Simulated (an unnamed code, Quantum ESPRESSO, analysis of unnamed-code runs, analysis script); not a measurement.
## Where Al_i puts its levels in AlN (P6_3mc) (Quantum ESPRESSO)

Aim: transition levels and formation energies of Al_i in AlN (P6_3mc), from a cell of 72 host atoms with 1 Al put in.

Calculated with Quantum ESPRESSO 7.5; Quantum ESPRESSO plane-wave DFT, LDA, GBRV 1.5 LDA potentials.

## 1. Set-up

The cell holds 73 atoms: 37 Al and 36 N. Cell: a = 9.267 Å, b = 9.267 Å, c = 9.886 Å, α = 90.0°, β = 90.0°, γ = 120.0°. It derives from AlN (space group P6_3mc). Nearest the centre at fractional (0.768, 0.717, 0.095): Al73 at 0.00 Å, N71 at 1.81 Å, Al65 at 1.81 Å, Al62 at 1.81 Å, N60 at 1.81 Å, Al70 at 1.81 Å, N68 at 1.81 Å, N39 at 2.76 Å.

Coordinates:

```xyz
73
Lattice="9.2665 0.0000 0.0000 -4.6333 8.0251 0.0000 0.0000 0.0000 9.8861" Properties=species:S:1:pos:R:3 pbc="T T T"
Al    1.5444    0.8917    2.4666
Al    0.0000    1.7833    4.9381
N     1.5444    0.8917    4.3548
N     0.0000    1.7833    1.8833
Al    1.5444    0.8917    7.4096
Al    0.0000    1.7833    9.8812
N     1.5444    0.8917    9.2978
N     0.0000    1.7833    6.8263
Al    0.0000    3.5667    2.4666
Al   -1.5444    4.4584    4.9381
N     0.0000    3.5667    4.3548
N    -1.5444    4.4584    1.8833
Al    0.0000    3.5667    7.4096
Al   -1.5444    4.4584    9.8812
N     0.0000    3.5667    9.2978
N    -1.5444    4.4584    6.8263
Al   -1.5444    6.2417    2.4666
Al   -3.0888    7.1334    4.9381
N    -1.5444    6.2417    4.3548
N    -3.0888    7.1334    1.8833
Al   -1.5444    6.2417    7.4096
Al   -3.0888    7.1334    9.8812
N    -1.5444    6.2417    9.2978
N    -3.0888    7.1334    6.8263
Al    4.6333    0.8917    2.4666
Al    3.0888    1.7833    4.9381
N     4.6333    0.8917    4.3548
N     3.0888    1.7833    1.8833
Al    4.6333    0.8917    7.4096
Al    3.0888    1.7833    9.8812
N     4.6333    0.8917    9.2978
N     3.0888    1.7833    6.8263
Al    3.0888    3.5667    2.4666
Al    1.5444    4.4584    4.9381
N     3.0888    3.5667    4.3548
N     1.5444    4.4584    1.8833
Al    3.0888    3.5667    7.4096
Al    1.5444    4.4584    9.8812
N     3.0888    3.5667    9.2978
N     1.5444    4.4584    6.8263
Al    1.5444    6.2417    2.4666
Al    0.0000    7.1334    4.9381
N     1.5444    6.2417    4.3548
N     0.0000    7.1334    1.8833
Al    1.5444    6.2417    7.4096
Al    0.0000    7.1334    9.8812
N     1.5444    6.2417    9.2978
N     0.0000    7.1334    6.8263
Al    7.7221    0.8917    2.4666
Al    6.1777    1.7833    4.9381
N     7.7221    0.8917    4.3548
N     6.1777    1.7833    1.8833
Al    7.7221    0.8917    7.4096
Al    6.1777    1.7833    9.8812
N     7.7221    0.8917    9.2978
N     6.1777    1.7833    6.8263
Al    6.1777    3.5667    2.4666
Al    4.6333    4.4584    4.9381
N     6.1777    3.5667    4.3548
N     4.6333    4.4584    1.8833
Al    6.1777    3.5667    7.4096
Al    4.6333    4.4584    9.8812
N     6.1777    3.5667    9.2978
N     4.6333    4.4584    6.8263
Al    4.6333    6.2417    2.4666
Al    3.0888    7.1334    4.9381
N     4.6333    6.2417    4.3548
N     3.0888    7.1334    1.8833
Al    4.6333    6.2417    7.4096
Al    3.0888    7.1334    9.8812
N     4.6333    6.2417    9.2978
N     3.0888    7.1334    6.8263
Al    3.7952    5.7579    0.9392
```

Screening for the image-charge correction: ε∞ = (4.48, 4.48, 4.71), ε0 = (8.13, 8.13, 9.66), computed on the host (DFPT, PBEsol (unnamed code)).

The cell's shortest repeat is 9.3 Å.

## 2. Quantum ESPRESSO: the charge states

Each charge needs its own total energy at its own relaxed structure. Quantum ESPRESSO starts from the structures that the unnamed code relaxed in the same cell. A uniform background keeps charged cells neutral.

Method: Quantum ESPRESSO plane-wave DFT, LDA, GBRV 1.5 LDA potentials. One state in full; the table below says how the others differ.

Contents of pw.in:

```
&CONTROL
  calculation = 'relax'
  prefix = 'pwscf'
  outdir = './tmp'
  pseudo_dir = './pseudo'
  tprnfor = .true.
  disk_io = 'low'
  nstep = 70
  forc_conv_thr = 0.00078
  etot_conv_thr = 0.0001
/
&SYSTEM
  ibrav = 0
  nat = 73
  ntyp = 2
  ecutwfc = 40
  ecutrho = 324
  nbnd = 149
  occupations = 'fixed'
  tot_charge = 1
  nosym = .true.
/
&ELECTRONS
  conv_thr = 7d-08
  electron_maxstep = 100
  mixing_beta = 0.5
/
&IONS
  ion_dynamics = 'bfgs'
/
ATOMIC_SPECIES
Al    26.9815 al_lda_v1.uspp.F.UPF
N     14.0070 n_lda_v1.2.uspp.F.UPF
CELL_PARAMETERS angstrom
   9.2665478325    0.0000000855    0.0000000000
  -4.6332739902    8.0250657855    0.0000000000
   0.0000000000    0.0000000000    9.8860872122
ATOMIC_POSITIONS angstrom
Al     1.5490381408    0.9146235279    2.4573382692
Al     0.0150522624    1.8064896776    4.9517119746
[... 19 atom lines left out ...]
Al    -3.0864705926    7.1370666243    9.8477953867
[... 10 atom lines left out ...]
Al     3.0930244751    3.4846612495    2.5532733205
[... 2 atom lines left out ...]
N      1.6116147909    4.5612779994    1.9102755877
[... 1 atom line left out ...]
Al     1.5217972957    4.4921155256    9.7156954395
N      3.0908089957    3.5521380348    9.2657940550
[... 20 atom lines left out ...]
N      4.5803743439    4.5633249798    1.9020542423
[... 1 atom line left out ...]
Al     4.6667994304    4.4887533142    9.7122546721
[... 2 atom lines left out ...]
Al     4.8345157843    6.3229812232    2.7724826197
[... 2 atom lines left out ...]
N      3.0992735652    7.0508012961    2.5288519517
[... 1 atom line left out ...]
Al     3.0865859690    6.9859484606    9.2691394784
N      4.8077026973    6.2274477622    9.0436850294
[... 1 atom line left out ...]
Al     3.0977498721    5.6816902391    1.3125074865
K_POINTS crystal
1
0.25 0.25 0.25 1.0
```

Contents of pp_potential.in:

```
&INPUTPP
  prefix = 'pwscf'
  outdir = './tmp'
  filplot = 'potential.dat'
  plot_num = 11
/
&PLOT
  nfile = 1
  filepp(1) = 'potential.dat'
  iflag = 3
  output_format = 6
  fileout = 'potential.cube'
/
```

The run is started by

```console
> OMP_NUM_THREADS=1 mpirun -n 4 pw.x -in pw.in > pw.out
> OMP_NUM_THREADS=1 mpirun -n 4 pp.x -in pp_potential.in > pp_potential.out
```

Output:

```text
[shortened: banners, details of potentials and solvers, and blank lines are left out]
     bravais-lattice index     =            0
     lattice parameter (alat)  =      17.5112  a.u.
     unit-cell volume          =    4961.2100 (a.u.)^3
     number of atoms/cell      =           73
     number of atomic types    =            2
     number of electrons       =       290.00
     number of Kohn-Sham states=          149
     kinetic-energy cutoff     =      40.0000  Ry
     charge density cutoff     =     324.0000  Ry
     scf convergence threshold =      7.0E-08
     mixing beta               =       0.5000
     number of iterations used =            8  plain     mixing
     energy convergence thresh.=      1.0E-04
     force convergence thresh. =      7.8E-04
     Exchange-correlation= SLA  PZ   NOGX NOGC
                           (   1   1   0   0   0   0   0)
     nstep                     =           70
     crystal axes: (cart. coord. in units of alat)
               a(1) = (   1.000000   0.000000   0.000000 )
               a(2) = (  -0.500000   0.866025   0.000000 )
               a(3) = (   0.000000   0.000000   1.066858 )
     PseudoPot. # 1 for Al read from file:
     al_lda_v1.uspp.F.UPF
     Pseudo is Ultrasoft + core correction, Zval =  3.0
[...]
PseudoPot. # 2 for N  read from file:
     n_lda_v1.2.uspp.F.UPF
     Pseudo is Ultrasoft + core correction, Zval =  5.0
     atomic species   valence    mass     pseudopotential
     Al                3.00    26.98150     Al( 1.00)
     N                 5.00    14.00700     N ( 1.00)
     No symmetry found
     site n.     atom                  positions (alat units)
[...]
k = 0.2500 0.4330 0.2343 ( 21203 PWs)   bands (ev):
    -7.9200  -7.5467  -7.3757  -7.2406  -6.9910  -6.8921  -6.6497  -6.5861
[...]
highest occupied, lowest unoccupied level (ev):    10.1096   11.9770
!    total energy              =    -979.70259499 Ry
     estimated scf accuracy    <       0.00000002 Ry
[...]
convergence has been achieved in  12 iterations
     Forces acting on atoms (cartesian axes, Ry/au):
     atom    1 type  1   force =    -0.00003030   -0.00004689    0.00001671
[...]
Total force =     0.008119     Total SCF correction =     0.000360
[...]
number of scf cycles    =   1
     number of bfgs steps    =   0
     energy             new  =    -979.7025949889 Ry
     new trust radius        =       0.0031958828 bohr
[...]
ATOMIC_POSITIONS (angstrom)
Al               1.5490221078        0.9145987163        2.4573471108
[...]
Self-consistent Calculation
[...]
k = 0.2500 0.4330 0.2343 ( 21203 PWs)   bands (ev):
    -7.9220  -7.5470  -7.3762  -7.2394  -6.9904  -6.8918  -6.6503  -6.5878
[...]
highest occupied, lowest unoccupied level (ev):    10.1076   11.9708
!    total energy              =    -979.70265553 Ry
[...]
convergence has been achieved in   6 iterations
     Forces acting on atoms (cartesian axes, Ry/au):
     atom    1 type  1   force =     0.00000617    0.00007288   -0.00007996
[...]
Total force =     0.002257     Total SCF correction =     0.000031
[...]
bfgs converged in   3 scf cycles and   2 bfgs steps
[...]
End of BFGS Geometry Optimization
     Final energy             =    -979.7026555338 Ry
[...]
ATOMIC_POSITIONS (angstrom)
Al               1.5489321421        0.9146425965        2.4573258165
[...]
JOB DONE.
```

It took 2.1 min on 4 MPI ranks of Arm Neoverse V1, shared host; peak memory 1.4 GiB; 8.5 min of CPU time.

The runs, on 4 MPI ranks of Arm Neoverse V1, shared host:

```
charge  moment held (μB)                k-points  occupations    outcome  force calls  largest force component (eV/Å)     time
    +1           no spin  one point at (¼, ¼, ¼)        fixed  converged            3                           0.020  2.1 min
     0                 1  one point at (¼, ¼, ¼)        fixed  converged            3                           0.014  4.5 min
    +3           no spin  one point at (¼, ¼, ¼)        fixed  converged            3                           0.015  1.9 min
    +2                 1  one point at (¼, ¼, ¼)        fixed  converged            3                           0.019  4.4 min
```

## 3. Corrections and levels

A charged cell interacts with its periodic copies and the background. The energy of a point charge, screened by the host's static dielectric constant, removes the leading part. The potential at far atoms (Gaussian weight of 0.7 Å), less the host's and less the model's, gives a shift, which enters times the charge.

The host is the defect-free supercell at the same k-points; band edges come from the unit cell, dense mesh. Chemical potentials: Al (fcc) and N (N2 molecule), in the same program.

Quantum ESPRESSO, by state, in eV:

```
charge  moment (μB)  energy over the host, electrons at the valence top  point-charge term  shift at far sites  its spread  correction
     0            1                                             -80.601              0.000               0.125       0.112       0.000
    +1            0                                             -85.215              0.265               0.077       0.102       0.341
    +2            1                                             -88.777              1.059               0.067       0.080       1.194
    +3            0                                             -93.127              2.383               0.060       0.148       2.563
```

Potentials at atomic sites for charge +1, some of the atoms:

```
atom  distance from the model charge, at the starting site (Å)  potential less the host's (eV)  point-charge model (eV)
 N60                                                     1.724                          -0.412                   -0.451
Al65                                                     2.181                          -0.714                   -0.281
Al22                                                     2.923                           0.377                   -0.076
Al57                                                     3.568                           0.020                    0.005
 N28                                                     4.135                          -0.157                    0.041
Al46                                                     4.148                           0.380                    0.042
  N4                                                     4.240                           0.177                    0.045
 N72                                                     4.266                           0.300                    0.041
 Al9                                                     4.628                           0.021                    0.067
 N52                                                     4.717                           0.176                    0.048
 N24                                                     4.924                           0.049                    0.088
Al21                                                     5.203                           0.344                    0.101
 N32                                                     5.679                           0.180                    0.116
  N8                                                     5.761                           0.192                    0.117
Al50                                                     6.112                           0.246                    0.117
```

Levels between the charges obtained, the lowest state of each, in eV from the valence top:

```
  level  corrected  uncorrected
(+3/+2)      2.980        4.349
(+2/+1)      2.710        3.562
 (+1/0)      4.273        4.614
```

Limit set by the element alone; other compounds of these elements are not counted. Chemical potentials from the elements' reference states: Al 0.00 eV, N -3.44 eV. Formation energy by charge state (Al-rich; gap 4.39 eV):

```
charge  at valence top (eV)  at conduction bottom (eV)  correction included (eV)
    +3                -0.16                      13.00                      2.56
    +2                 2.82                      11.60                      1.19
    +1                 5.53                       9.92                      0.34
     0                 9.81                       9.81                      0.00
```

```tsv
Fermi level (eV)	lowest formation energy (eV)
0.00	-0.16
0.40	1.04
0.80	2.23
1.20	3.43
1.59	4.62
1.99	5.82
2.39	7.03
2.79	8.22
3.19	8.72
3.59	9.12
3.99	9.52
4.39	9.81
```

Limit set by the element alone; other compounds of these elements are not counted. Chemical potentials from the elements' reference states: N 0.00 eV, Al -3.44 eV. Formation energies (N-rich), with the Fermi level at the valence top and at the conduction bottom (gap 4.39 eV):

```
charge  at valence top (eV)  at conduction bottom (eV)  correction included (eV)
    +3                 3.28                      16.44                      2.56
    +2                 6.26                      15.03                      1.19
    +1                 8.97                      13.36                      0.34
     0                13.24                      13.24                      0.00
```

Fermi level (eV), lowest formation energy (eV) and a bar from the least value:
```
     0.00       3.28 
     0.40       4.47 ####
     0.80       5.67 #######
     1.20       6.87 ###########
     1.59       8.06 ##############
     1.99       9.26 ##################
     2.39      10.46 ######################
     2.79      11.66 #########################
     3.19      12.16 ###########################
     3.59      12.56 ############################
     3.99      12.96 #############################
     4.39      13.24 ##############################
```

## 4. What came out

```json
{
  "gap of the host": "4.39 eV",
  "level (plus 3/plus 1)": "2.85 eV above the valence top",
  "formation energy at charge plus 3, Fermi level at the valence top, the exchanged atoms from their elements": "-0.16 eV",
  "formation energy at charge plus 2, Fermi level at the valence top, the exchanged atoms from their elements": "2.82 eV",
  "formation energy at charge plus 1, Fermi level at the valence top, the exchanged atoms from their elements": "5.53 eV",
  "formation energy at charge 0, Fermi level at the valence top, the exchanged atoms from their elements": "9.81 eV"
}
```

In words: With Quantum ESPRESSO, Al_i has (+3/+1) at 2.85 eV above the valence top and, in doubt (see the remarks), (+1/0) at 4.27 eV, in a gap of 4.39 eV (charges 0 to +3 were run). The largest correction, 2.563 eV at charge +3, is 2.383 eV from the point charge and 0.180 eV from the shift. (+3/+2) stands at 2.98 eV corrected and at 4.22 eV with the shift of the neutral cell alone and (+1/0) stands at 4.27 eV corrected and at 4.49 eV with the shift of the neutral cell alone; the second value is within 0.25 eV of a band edge or past it. The correction assumes a bound carrier. (+1/0) lies within 0.15 eV of a band edge, inside the error of the method. At this k-point the host supercell misses the unit cell's energy on a dense mesh by 0.016 eV an atom, so the levels may move on a mesh. The added atom ends up to 0.9 Å from its starting site, where the model charge stands; other sites weren't tried, so a charge may sit in a place that isn't its lowest. The potential shift scatters over the far sites; times the charge that is up to 0.45 eV, a measure of how far the corrections hold. Under Al-rich conditions the lowest formation energy of the charges run is negative for Fermi levels from 0.00 to 0.05 eV. Where the chemical potentials rest on the N2 molecule, as in the limit rich in that element, it is taken at 0 K, with no correction of the binding and no zero-point energy. Limits: one k-point off the zone centre stands for the whole zone; LDA makes the gap too small and tends to spread out bound carriers.

[Logs are printed without paths, hosts, clocks, repeated set-up lines and the standing remarks that a program may print on its own settings, such as how far it seeks lower states.]

[Hosts, paths, dates, database ids (printed as entryN), source tags and the programs' standing remarks are cut or masked in the printed files.]

[Where a table of states has a column of steps, it counts the stored structures, which are thinned; the runs took as many ionic steps or more.]

[For some hosts the program warned that the k-mesh of the response run may be too coarse for force constants and the static dielectric constant; such warnings are not shown here.]
